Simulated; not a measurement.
# V_Al (0) in a 72-atom cell of AlN (P6_3mc), part 2 of 2

One charge state (0) of a vacancy in AlN (P6_3mc), run in a cell of 72 host atoms with 1 Al taken out.

Plane-wave PAW DFT, r2SCAN; relaxation and single points of a defect supercell.

So far: Set-up; Relaxation, r2SCAN.

**3. Single point**

Level of this step: plane-wave PAW DFT, r2SCAN; single point of a neutral defect supercell on the structure relaxed with r2SCAN; PAW set soft_1.

The relaxed structure is kept and the sampling changed to a 2×2×2 shifted mesh. This run also reports how far each state near the gap is spread, and the spin density at the nuclei.

The sampling is now a 2×2×2 shifted mesh.

Input file q0_M1.point/input.yaml:

```yaml
crystal:
  checkpoint: "../q0_M1.relax.run"
  host: checkpoint
basis:
  ecutwfc: 500
  xc_grid: 2
hamiltonian:
  xc: r2scan
  pseudopotentials: { kind: paw, paw: { folder: soft_1 } }
kpoints:
  mp_grid: { grid: [2, 2, 2], shift: [0.5, 0.5, 0.5] }
magnetization:
  spin_polarized: true
  initial_magnetization: 1
  spin_locking: { lock_magnetization: hard }
scf:
  occupations: { method: fermi_dirac, width: 0.01 }
  max_iter: 60
output:
  forces: true
  eigenvalues: true
  charged_corrections:
    epsilon: [4.49, 4.49, 4.72]
    static_epsilon: [8.15, 8.15, 9.65]
    defect_position: [0.444444, 0.555556, 0.499602]
  eigenstates: { localisation: true }
  populations: true
  efg: {}
  band_densities: [{ bands: [v1, v1] }, { bands: [c1, c1] }]
  write_density: true
  write_potential: true
  volumetric_format: npy
  elf: true
checkpoint:
  read: "../q0_M1.relax.run"
  write: "../q0_M1.point.run"
  compress: false
  write_wavefunctions: false
  write_every: 100000
```

Started as:

```bash
dft run input.yaml --threads 8 --pin off --max-ram 15073MiB --backend cpu --events-out ev --progress --plain --runs-dir out
```

Numbers of over 12 decimals in the logs are rounded to 6 here.

Output:

```text
[...]
crystal.checkpoint: the structure is that of <dir>, a `relax` run, at its step 11: its result, under r2scan at a charge of 0 e; 71 atoms read, 0 with a starting moment; crystal.structure_sha256 for this input is
[...]
Crystal: 71 atoms, lattice volume = 783.115 Å³
Basis set: ecut = 500 eV, 19945 PW (Γ), exchange–correlation on 144×144×150 points (8 copies of the dense FFT grid, shifted against one another)
Bands: 214, of which v1, the nominal top of the filled ones, is band 143 counted from 1 (142 counted from 0)
Symmetry: 1 space group operations
[...]
k-points: 4 of 8 (time reversal used)
[...]
Stability of the state it starts from, as read at its close in the collinear treatment: not read, because the mixer in use, unlike msr1, does not test its closes by its own steps (another_mixer); its run was given moments
Starting moments: Σ|m| = 1 μB on 71 of 71 sites; this step starts from the density that it was given
[...]
SCF iter  11: F=-32874.681583 eV  HF=-32874.681583 eV  |F-HF|=1.67e-8  |Δ(HF+E_count)|=   7.89e-8  Δρ=1.39e-6 (↑1.23e-6 ↓1.39e-6)  dr2=3.56e-8  dr2_τ=3.89e-10  dr2_m=1.15e-9  M=1.000 μB ∫|m|=3.202 μB  ethr=3.51e-11  ⟨swp⟩=14.4  Hψ=10937  notcnv=0
SCF 1 converged in 11 iterations: F = -32874.681583 eV  dr2 = 3.56e-8
[...]
this state was not tested for a lower state beside it, because the mixer in use, unlike msr1, does not test its closes by its own steps (another_mixer; see scf.mixing.algorithm and scf.lower_state_search)
SCF converged after 11 iterations
Magnetization: 1.0000 μB (143.0000 up, 142.0000 down)
Absolute magnetization: 3.2079 μB (∫|ρ↑−ρ↓|, with the PAW one-centre terms)
[...]
Per-site moments (μB) at R_I (Å): [(-8.837860296656642e-5, 0.788244), (-0.00112601, 0.777381), (0.000911765, 0.782600), [... 68 left out ...]
Free energy (F): -32874.681583 eV
[...]
Internal energy: -32874.681583 eV  (E = F + TS)
E sigma→0 (E₀):  -32874.681583 eV
Fermi energy:    7.154169 (↑ 6.988690, ↓ 7.154391) eV
[...]
--- Forces (eV/Å), atoms counted from 1 ---
  atom   1  Al    -0.00027845    -0.02504330    -0.03391967
  atom   2  Al     0.01168383     0.10457745    -0.01182006
  [... 8 atoms left out ...]
  atom  11  N      0.02448439    -0.01194676     0.02710453
  [... 14 atoms left out ...]
  atom  26  Al    -0.04106090    -0.12004066     0.00950859
  [... 6 atoms left out ...]
  atom  33  Al    -0.00814880     0.00263246    -0.15936077
  atom  34  N      0.09353191    -0.06290933     0.01079345
  atom  35  N     -0.00690945     0.00700020    -0.00442093
  atom  36  Al     0.07676298    -0.04458375     0.01771566
  [... 2 atoms left out ...]
  atom  39  N     -0.02884274     0.01029380     0.06919203
  [... 2 atoms left out ...]
  atom  42  N      0.01022157    -0.01820788     0.02153460
  [... 1 atom left out ...]
  atom  44  Al     0.02224830     0.04270700    -0.01709789
  [... 12 atoms left out ...]
  atom  57  Al     0.08884940     0.09668811     0.01257554
  [... 14 atoms left out ...]
  max |Σ_I F_I| component: 2.52e-3 eV/Å
--- PAW observables at the nuclei: V_zz in 10²¹ V/m², potentials from the cell's mean, atoms counted from 1 ---
  [... 20 lines on atoms farther from the defect left out ...]
  atom  11  N  V_zz =    +8.997543   η = 0.0284   by run symmetry: allowed
            electrostatic potential = -515.139159 V   contact ρ = 1413.691060 e/Å³   contact ρ_s (e/Å³): all electrons +0.760330, valence +1.539015
  [... 28 lines on atoms farther from the defect left out ...]
  atom  26  Al V_zz =    -1.977881   η = 0.1741   by run symmetry: allowed
[...]
atom  33  Al V_zz =    -1.490538   η = 0.1321   by run symmetry: allowed
[...]
atom  34  N  V_zz =    +2.708406   η = 0.1170   by run symmetry: allowed
[...]
atom  35  N  V_zz =    -0.172310   η = 0.0934   by run symmetry: allowed
[...]
atom  36  Al V_zz =    +1.364660   η = 0.0553   by run symmetry: allowed
[...]
atom  39  N  V_zz =    +9.805199   η = 0.0126   by run symmetry: allowed
[...]
atom  42  N  V_zz =    +9.010902   η = 0.0287   by run symmetry: allowed
[...]
atom  44  Al V_zz =    +1.125040   η = 0.0871   by run symmetry: allowed
[...]
atom  57  Al V_zz =    -1.982732   η = 0.1764   by run symmetry: allowed
[...]
--- Band table (eV; the first three rows and the last of 8) ---
[...]
[... further k-points left out ...]
--- Löwdin populations: 71 sites ---
  site symbol       q [e]    m [muB]
     0     Al      1.8815     0.0001
     1     Al      1.8744    -0.0172
  [... 8 atoms left out ...]
    10      N      5.7700     0.7813
  [... 14 atoms left out ...]
    25     Al      1.8857    -0.0074
  [... 6 atoms left out ...]
    32     Al      1.8813    -0.0077
    33      N      5.9817     0.2352
    34      N      6.0469     0.0197
    35     Al      1.8695     0.0211
  [... 2 atoms left out ...]
    38      N      5.7388    -0.8348
  [... 2 atoms left out ...]
    41      N      5.7695     0.7822
  [... 1 atom left out ...]
    43     Al      1.8709     0.0189
  [... 12 atoms left out ...]
    56     Al      1.8856    -0.0074
  [... 14 atoms left out ...]
  spilling = 0.008340 (of n_electrons = 285.000000)
--- Band densities, each state counted as filled ---
  window                                       electrons  max residual (eV)  cut levels
  bands: [v1, v1]                    1.000000 + 1.000000             4.5e-4           0
  bands: [c1, c1]                    1.000000 + 1.000000             4.7e-4           0
```

The job ended after 5 min (8 threads of Arm Neoverse N1, shared host; peak memory 7.4 GiB; 28 min of CPU time).

In the SCF lines HF is the Harris–Foulkes energy and dr2 the Hartree energy of the density residual, in eV; the loop may stop once dr2 is under the threshold and the program's other checks hold. Hψ counts applications of the Hamiltonian.

Under r2SCAN at a 2×2×2 shifted mesh the largest force component on this structure is 0.16 eV/Å, so it isn't at rest in these settings.

States next to the filling edge at the first k-point, on the run's own zero (eigenstates.tsv). The participation number counts the atoms that a state is spread over, of 71; bands count from 0.

| spin | band | energy (eV) | occupation | participation | largest share on | share |
| --- | --- | --- | --- | --- | --- | --- |
| down | 136 | 5.689 | 1.00 | 34.0 | N50 | 0.07 |
| down | 137 | 5.779 | 1.00 | 39.9 | N51 | 0.05 |
| down | 138 | 5.831 | 1.00 | 38.5 | N42 | 0.05 |
| down | 139 | 5.874 | 1.00 | 33.0 | N34 | 0.09 |
| down | 140 | 5.944 | 1.00 | 38.2 | N34 | 0.08 |
| down | 141 | 6.791 | 1.00 | 3.6 | N34 | 0.51 |
| down | 142 | 7.570 | 0.00 | 3.9 | N11 | 0.35 |
| down | 143 | 7.751 | 0.00 | 5.2 | N42 | 0.29 |
| down | 144 | 11.973 | 0.00 | 65.4 | N24 | 0.03 |
| down | 145 | 12.066 | 0.00 | 66.3 | Al29 | 0.02 |
| down | 146 | 12.134 | 0.00 | 62.8 | Al52 | 0.03 |
| up | 137 | 5.645 | 1.00 | 36.2 | N34 | 0.07 |
| up | 138 | 5.744 | 1.00 | 40.9 | N62 | 0.04 |
| up | 139 | 5.770 | 1.00 | 41.1 | N4 | 0.05 |
| up | 140 | 5.848 | 1.00 | 35.4 | N34 | 0.07 |
| up | 141 | 5.922 | 1.00 | 41.9 | N34 | 0.05 |
| up | 142 | 6.428 | 1.00 | 3.0 | N34 | 0.57 |
| up | 143 | 7.574 | 0.00 | 2.3 | N39 | 0.65 |
| up | 144 | 11.948 | 0.00 | 65.8 | N24 | 0.03 |
| up | 145 | 12.048 | 0.00 | 66.8 | Al60 | 0.02 |
| up | 146 | 12.130 | 0.00 | 63.4 | Al52 | 0.03 |
| up | 147 | 12.333 | 0.00 | 59.6 | Al18 | 0.03 |

Under r2SCAN at the first k-point of a 2×2×2 shifted mesh, the highest filled state is spin down, spread over 4 of 71 atoms, and the lowest empty one, 0.78 eV above it, is spin down, spread over 4 of 71 atoms.

Valence electrons by atom (Löwdin), nearest atoms first, with the excess over far atoms of the same element, which can also hold differences between inequivalent host sites (the log counts sites from 0):

```csv
atom,distance from the centre (Å),electrons,excess
N34,2.08,5.982,-0.066
N42,2.19,5.770,-0.278
N11,2.20,5.770,-0.278
N39,2.21,5.739,-0.309
Al33,3.08,1.881,0.001
Al57,3.13,1.886,0.005
Al26,3.13,1.886,0.005
N35,3.13,6.047,-0.001
```

The largest moments in the atoms' spheres: N39 -0.56, N42 0.52, N11 0.52, N34 0.16, N50 0.06, N58 0.06 μB.

Spin density in the ac plane at fractional y = 0.556, through the centre, with atoms of Al and N within 0.45 Å of it.

Values in units of 1e-1 e/Å³, 13 rows by 16 columns, each cell a mean:
```
 0.0  0.0  0.0  0.0  0.0  0.0  0.0  0.0  0.0  0.0  0.0  0.0  0.0  0.0  0.0  0.0
 0.0  0.0  0.0  0.0  0.0  0.0  0.0 -0.1  0.0  0.0  0.0  0.0  0.0  0.0  0.0  0.0
 0.0  0.0  0.0  0.0  0.0 -0.1 -1.6 -3.1 -0.5  0.0  0.0  0.0  0.0  0.0  0.0  0.0
 0.0  0.0  0.0  0.0  0.0  0.0 -2.1 -6.8 -0.4  0.1  0.0  0.0  0.0  0.0  0.0  0.0
 0.0  0.0  0.0  0.0  0.0 -0.2 -1.9 -4.0 -0.7  0.0  0.0  0.0  0.0  0.0  0.0  0.0
 0.0  0.0  0.0  0.0  0.0  0.0 -0.1 -0.2 -0.1  0.0  0.0  0.0  0.0  0.0  0.0  0.0
 0.0  0.0  0.0  0.0  0.2  0.2  0.0  0.0  0.0  0.1  0.0  0.0  0.0  0.0  0.0  0.0
 0.0  0.0  0.0  0.0  0.2  0.2  0.0  0.0  0.0  0.1  0.0  0.0  0.0  0.0  0.0  0.0
 0.0  0.0  0.0  0.0  0.0  0.0  0.0  0.0  0.0  0.0  0.0  0.0  0.0  0.0  0.0  0.0
 0.0  0.0  0.0  0.0  0.0  0.0  0.0  0.0  0.0  0.0  0.0  0.0  0.0  0.0  0.0  0.0
 0.0  0.0  0.0  0.0  0.0  0.0  0.1  0.1  0.0  0.0  0.0  0.0  0.0  0.0  0.0  0.0
 0.0  0.0  0.0  0.0  0.0  0.0  0.0  0.0  0.0  0.0  0.0  0.0  0.0  0.0  0.0  0.0
 0.0  0.0  0.0  0.0  0.0  0.0  0.0  0.0  0.0  0.0  0.0  0.0  0.0  0.0  0.0  0.0
```
Columns run along a (9.5 Å), rows up along c (10.1 Å). Atoms in or near the plane, at fractional coordinates: Al at (0.11, 0.50), N at (0.11, 0.19), Al at (0.11, 0.00), N at (0.11, 0.69), N at (0.44, 0.19), Al at (0.44, 0.00), N at (0.44, 0.72), Al at (0.77, 0.50), N at (0.78, 0.19), Al at (0.78, 0.00), N at (0.78, 0.69).

ELF in the ac plane at fractional y = 0.556, through the centre, with atoms of Al and N within 0.45 Å of it. It is the smooth field of the valence electrons, not physical close to the nuclei.

Ten even steps from '0' (0.01) to '9' (0.87), each cell a mean:
```
830016888830016888830016888
741026777741026777741026777
421013566421013566421013566
110001233111111233110001243
234443111356664211234443111
688887413897689612688888512
896489624995289723897489723
885279623897689613895279623
689998511477775202689998411
379985200023321000369985100
112221110000000122112321222
510003543000002466510003666
830016875200013678830016888
741036775200013678741025778
520024665100002566531013566
100001232000000244210001243
234432111245543111234442111
688887412788888512688888512
897589624897589723897589723
885279623885279623895279623
689898412689898411689898412
379985200379985100379985200
122321222122321222122321122
510003666510003666510003666
```
Columns run along a (9.5 Å), rows up along c (10.1 Å). Atoms in or near the plane, at fractional coordinates: Al at (0.11, 0.50), N at (0.11, 0.19), Al at (0.11, 0.00), N at (0.11, 0.69), N at (0.44, 0.19), Al at (0.44, 0.00), N at (0.44, 0.72), Al at (0.77, 0.50), N at (0.78, 0.19), Al at (0.78, 0.00), N at (0.78, 0.69).

Valence density in the ac plane at fractional y = 0.556, through the centre, with atoms of Al and N within 0.45 Å of it. It is the smooth field of the valence electrons, not physical close to the nuclei.

Ten even steps from '0' (0.0 e/Å³) to '9' (3.4 e/Å³), each cell a mean:
```
000000111000000111100000111
000000111000000111000000111
000000000000000000000000000
000000000000000000000000000
000000000001110000000000000
012321000125641000012321000
137862000149982100137862000
149972000125641000148972000
024531000001110000024531000
001110000000000000001110000
000000000000000000000000000
000000000000000000000000000
100000000000000000000000111
000000000000000001000000111
000000000000000000000000000
000000000000000000000000000
000000000000000000000000000
012221000012321000012321000
137862000137862000137862000
149972000148972000148972000
025631000025631000025631000
011210000001110000001210000
000000000000000000000000000
000000000000000000000000000
```
Columns run along a (9.5 Å), rows up along c (10.1 Å). Atoms in or near the plane, at fractional coordinates: Al at (0.11, 0.50), N at (0.11, 0.19), Al at (0.11, 0.00), N at (0.11, 0.69), N at (0.44, 0.19), Al at (0.44, 0.00), N at (0.44, 0.72), Al at (0.77, 0.50), N at (0.78, 0.19), Al at (0.78, 0.00), N at (0.78, 0.69).

From the caveats of place-levels on the r2SCAN run of this state at a 2×2×2 shifted mesh, each cut to its opening words:

- charge 0 (1 μB): flagged: stability check not made

**4. What came out**

| Quantity | Value |
| --- | --- |
| charge | 0 |
| total moment | 1.00 μB, locked in the input |
| energy over the lowest state of this charge, uncorrected | 0.15 eV |
| energy gained in the first finished relaxation of this state as set up | 2.64 eV, from the randomly displaced start |
| largest displacement from the ideal sites | 0.28 Å |
| atoms nearest to the centre | N 2.08, N 2.19, N 2.20, N 2.21, Al 3.08, Al 3.13, Al 3.13, N 3.13, Al 3.14, Al 3.15, Al 3.15, Al 3.16, Al 3.16, Al 3.18 Å |
| highest filled state at the first k-point | spin down, spread over 4 of 71 atoms |
| lowest empty state at the first k-point | 0.78 eV above it, spin down, spread over 4 of 71 atoms |
| largest moment in an atom's sphere | -0.56 μB on N39; 2 others come within a tenth of that |

With three holes on this vacancy, spin 3/2 (3 μB) is the likely ground state, so this state at a lower moment may be an excited one. place-levels (r2SCAN) holds charge 0 at 3 μB (lowest) and 1 μB (0.16 eV over the lowest), and puts (+1/0) at 0.39 eV and (0/−1) at 1.42 eV above the valence top, with a gap of 4.48 eV. At charge 0 the cell relaxes by 2.64 eV from its start (a figure that depends in part on that start) in its first finished relaxation; after the last one (r2SCAN) atoms stand up to 0.28 Å from the ideal sites; at the first k-point the highest filled state is spread over 4 of 71 atoms and the lowest empty one lies 0.78 eV above it. Another run of this charge, with another spin or start, lies 0.15 eV lower under r2SCAN at a 2×2×2 shifted mesh, a margin that sampling or further relaxation can turn. The energy fell by 2.643 eV from the randomly displaced start; against the sites as typed, N39 ends farthest off, by 0.28 Å, once the mean shift is taken out. Keep in mind: r2SCAN makes the gap too small and tends to spread out bound carriers; force components of up to 0.16 eV/Å remain in a run at the final settings.

[Logs are printed without paths, hosts, clocks, repeated set-up lines and the standing remarks that a program may print on its own settings, such as how far it seeks lower states.]

[Hosts, paths, dates, database ids (printed as entryN), source tags and the programs' standing remarks are cut or masked in the printed files.]

[A defect's name tells the site on which it was built; relaxed atoms can leave that site.]

[For some hosts the program warned that the k-mesh of the response run may be too coarse for force constants and the static dielectric constant; such warnings are not shown here.]
